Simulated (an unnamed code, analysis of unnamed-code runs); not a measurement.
# Migration in GeP2O7 (P-1): V_O hop (2.5 Å), charge 0, part 4 of 4

Wanted: path and barrier of a jump of O in GeP2O7 (P-1) at charge 0. The case: V_O hop (2.5 Å), in a cell of 40 host atoms with 1 O taken out.

unnamed code; plane-wave PAW DFT, PBEsol; nudged elastic band between two relaxed defect structures.

So far, barrier forward (eV): step 4 (nudged elastic band, charge 0) 2.69.

## (5) Single point at the start point, r2SCAN

Three single points with a meta-GGA, at its higher cutoff of 500 eV, show what it does to the barrier on the path found. The start is shown; top and end are run alike.

This step: plane-wave PAW DFT, r2SCAN; single point of a defect supercell on a structure of the PBEsol path.

q0.start.r2scan/input.yaml

```yaml
crystal:
  lattice:
    - [2.89999901, 6.53140998, -0.0018195]
    - [-6.46768044, 6.52599553, -0.00755796]
    - [-0.38725102, -0.32745982, 7.77378949]
  atoms:
    - { symbol: Ge, position: [-0.00154352, 0.49909951, 0.497018] }
    - { symbol: Ge, position: [0.50268274, -0.0028105, 0.50862436] }
[... 1 atom line left out ...]
    - { symbol: Ge, position: [0.49698503, 0.50981417, -0.00425793] }
[... 1 atom line left out ...]
    - { symbol: P, position: [0.5693999, 0.68250537, 0.31274065] }
[... 4 atom lines left out ...]
    - { symbol: P, position: [0.34700513, 0.78869712, 0.78296034] }
[... 5 atom lines left out ...]
    - { symbol: O, position: [0.72273961, 0.56351026, 0.43703332] }
[... 2 atom lines left out ...]
    - { symbol: O, position: [0.36310619, 0.66616347, 0.36188455] }
[... 1 atom line left out ...]
    - { symbol: O, position: [0.14932735, 0.80909727, 0.64769521] }
[... 2 atom lines left out ...]
    - { symbol: O, position: [0.94093034, 0.64364626, 0.67378649] }
[... 2 atom lines left out ...]
    - { symbol: O, position: [0.48331999, 0.84560828, 0.67348126] }
[... 6 atom lines left out ...]
    - { symbol: O, position: [0.59295424, 0.64603449, 0.12052435] }
    - { symbol: O, position: [0.25554284, 0.9082735, 0.92418515] }
    - { symbol: O, position: [0.74974582, 0.42798063, 0.90414572] }
[... 1 atom line left out ...]
    - { symbol: O, position: [0.73913167, 0.08921241, 0.08105066] }
basis:
  ecutwfc: 500
  xc_grid: 2
hamiltonian:
  xc: r2scan
kpoints:
  mp_grid: { grid: [1, 1, 1] }
scf:
  occupations: { method: fixed }
  max_iter: 100
output:
  forces: true
  eigenvalues: true
checkpoint:
  write: "../q0.start.r2scan.run"
  compress: false
  write_wavefunctions: false
  write_every: 100000
```

Run with:

```sh
$ dft run input.yaml --threads 4 --pin off --max-ram 7536MiB --backend cpu --events-out ev --progress --plain --runs-dir out
```

Numbers of over 12 decimals in the logs are rounded to 6 here.

What it wrote:

```text
[...]
Crystal: 39 atoms, lattice volume = 475.514 Å³
Basis set: ecut = 500 eV, 12041 PW (Γ), exchange–correlation on 108×144×120 points (8 copies of the dense FFT grid, shifted against one another)
Bands: 168, of which v1, the nominal top of the filled ones, is band 129 counted from 1 (128 counted from 0)
Symmetry: 1 space group operations
[...]
k-points: 1
[...]
SCF iter   1: F=—  HF=-38648.313177 eV  |F-HF|=—  |Δ(HF+E_count)|=         —  Δρ=9.71e-3  dr2=3.92e-1  dr2_τ=3.51e0  ethr=1.77e-3  ⟨swp⟩=5.0  Hψ=649  notcnv=0  defer=36
[...]
SCF iter   9: F=-38649.064836 eV  HF=-38649.064836 eV  |F-HF|=4.53e-9  |Δ(HF+E_count)|=   8.29e-8  Δρ=2.22e-6  dr2=2.15e-8  dr2_τ=2.88e-9  ethr=3.88e-11  ⟨swp⟩=19.0  Hψ=811  notcnv=0
SCF 1 converged in 9 iterations: F = -38649.064836 eV  dr2 = 2.15e-8
[...]
SCF converged after 9 iterations
Free energy (F): -38649.064836 eV
[...]
Internal energy: -38649.064836 eV  (E = F + TS)
E sigma→0 (E₀):  -38649.064836 eV
Fermi energy:    3.918149 eV
[...]
--- Forces (eV/Å), atoms counted from 1 ---
  atom   1  Ge    -0.00592891    -0.00084515    -0.00909484
  atom   2  Ge     0.03289272    -0.02336788     0.01231269
  [... 1 atom left out ...]
  atom   4  Ge    -0.01715322    -0.00820017     0.03223978
  [... 6 atoms left out ...]
  atom  11  P     -0.11264030     0.19210984    -0.05844045
  [... 5 atoms left out ...]
  atom  17  O     -0.23327766     0.11704625    -0.25220095
  [... 2 atoms left out ...]
  atom  20  O     -0.04538432     0.08035097    -0.30014185
  [... 1 atom left out ...]
  atom  22  O     -0.09125938    -0.13222616     0.21578063
  [... 5 atoms left out ...]
  atom  28  O     -0.13575762    -0.18311744     0.02278388
  [... 6 atoms left out ...]
  atom  35  O      0.01073065    -0.19590810     0.36438125
  atom  36  O      0.07498798    -0.16482754    -0.21782194
  atom  37  O      0.17453641    -0.22442734    -0.22418847
  [... 2 atoms left out ...]
  max |Σ_I F_I| component: 1.31e-3 eV/Å
--- Band table (eV) ---
[...]
```

Wall time 2.4 s (4 threads of AMD EPYC 9R45, shared host); peak memory 0.87 GiB; 8.1 s of CPU time.

Read from the output:

```
free energy : -38649.0648 eV
```

## (6) Barrier from single points, r2SCAN

Analysis of the runs above: barrier from r2SCAN single points on the PBEsol path.

It gives:

| Item | Value |
| --- | --- |
| barrier forward | 3.130 eV |
| barrier backward | 3.172 eV |
| end less start | -0.04219 eV |

This gives 3.130 eV against the band's 2.694 eV.

## (7) Single point at the start point, HSE06

A whole band with exact exchange would cost too much, so three single points on the path found stand in. The start is shown; top and end are run alike.

This step: plane-wave PAW DFT, HSE06; single point of a defect supercell on a structure of the PBEsol path.

q0.start.hse06/input.yaml, as its differences from q0.start.r2scan/input.yaml of step 5:

```diff
@@ -31,6 +31,6 @@
 basis:
-  ecutwfc: 500
+  ecutwfc: 420
   xc_grid: 2
 hamiltonian:
-  xc: r2scan
+  xc: hse06
 kpoints:
@@ -44,3 +44,3 @@
 checkpoint:
-  write: "../q0.start.r2scan.run"
+  write: "../q0.start.hse06.run"
   compress: false
```

What it wrote:

```text
[...]
exact exchange: scf.exx.singularity resolves to wigner_seitz, which cuts the screened interaction at the faces of the exchange supercell's Wigner-Seitz cell, so that each pair interacts once, at the shortest of its separations (the periodic images that this [...]
[...]
davidson cushion auto → on  (no smearing: the cushion is to keep the highest requested band from converging to the state above it; pin scf.eigensolver.cushion to override)
Crystal: 39 atoms, lattice volume = 475.514 Å³
Basis set: ecut = 420 eV, 9261 PW (Γ), exchange–correlation on 96×128×108 points (8 copies of the dense FFT grid, shifted against one another)
Bands: 168, of which v1, the nominal top of the filled ones, is band 129 counted from 1 (128 counted from 0)
Symmetry: 1 space group operations
[...]
k-points: 1
[...]
SCF iter   1: F=—  HF=-38554.091924 eV  |F-HF|=—  |Δ(HF+E_count)|=         —  Δρ=3.34e-3  dr2=3.89e-2  ethr=1.77e-3  ⟨swp⟩=9.0  Hψ=862  notcnv=0
[...]
Free energy (F): -38558.241940 eV
[...]
Internal energy: -38558.241940 eV  (E = F + TS)
E sigma→0 (E₀):  -38558.241940 eV
Fermi energy:    3.381433 eV
[...]
--- Forces (eV/Å), atoms counted from 1 ---
  atom   1  Ge    -0.01397417     0.00285902    -0.00705314
  atom   2  Ge     0.06482118    -0.05986401     0.06654701
  [... 1 atom left out ...]
  atom   4  Ge     0.01640041    -0.02234533     0.11095001
  [... 6 atoms left out ...]
  atom  11  P     -0.18546339     0.18273702    -0.02516880
  [... 5 atoms left out ...]
  atom  17  O     -0.36574652     0.16366191    -0.39771167
  [... 2 atoms left out ...]
  atom  20  O     -0.06538992     0.13650996    -0.49888789
  [... 1 atom left out ...]
  atom  22  O     -0.11427667    -0.21052139     0.41644813
  [... 5 atoms left out ...]
  atom  28  O     -0.22080482    -0.26439943     0.03603413
  [... 6 atoms left out ...]
  atom  35  O      0.00299377    -0.30503050     0.46748783
  atom  36  O      0.07138173    -0.25227267    -0.32749247
  atom  37  O      0.18063319    -0.34807514    -0.34734789
  [... 2 atoms left out ...]
  max |Σ_I F_I| component: 1.74e-4 eV/Å
--- Band table (eV) ---
[...]
```

Wall time 16 s (4 threads); peak memory 1 GiB.

This step gave:

```yaml
free_energy: -38558.2419 eV
```

## (8) Barrier from single points, HSE06

Analysis of the runs above: barrier from HSE06 single points on the PBEsol path.

It gives:

```yaml
barrier_forward: 3.357 eV
barrier_backward: 3.417 eV
end_less_start: -0.05997 eV
```

This gives 3.357 eV against the band's 2.694 eV.

## (9) Outcome

```json
{
 "barrier forward": "2.69 eV",
 "barrier backward": "2.72 eV",
 "end less start": "-0.03 eV",
 "hop length": "2.10 Å",
 "band iterations, as the log counts them": "18",
 "barrier from single points, r2SCAN": "3.13 eV",
 "barrier from single points, HSE06": "3.36 eV"
}
```

**Reading.** The top of the band lies 2.69 eV above the start and 2.72 eV above the end. With an assumed prefactor of 1e13 per second it gives one hop a second along this one path at about 1040 K; whether such hops link up through the crystal wasn't checked. At the top O28 stands 1.46 Å from its nearest P, 0.09 Å closer than at the start. Across functionals on this path (PBEsol 2.694, r2SCAN 3.130 and HSE06 3.357 eV) the forward values spread by 0.663 eV. The order of the top as a saddle was not checked for all atoms, so a bent path could be lower. What this leaves open: sampling at the zone centre alone can move energies of charged and open-shell states by tenths of an eV or more in cells of this size; periodic copies of the defect are only 7.1 Å apart.

[Logs are printed without paths, hosts, clocks, repeated set-up lines and the standing remarks that a program may print on its own settings, such as how far it seeks lower states.]

[Hosts, paths, dates, database ids (printed as entryN), source tags and the programs' standing remarks are cut or masked in the printed files.]
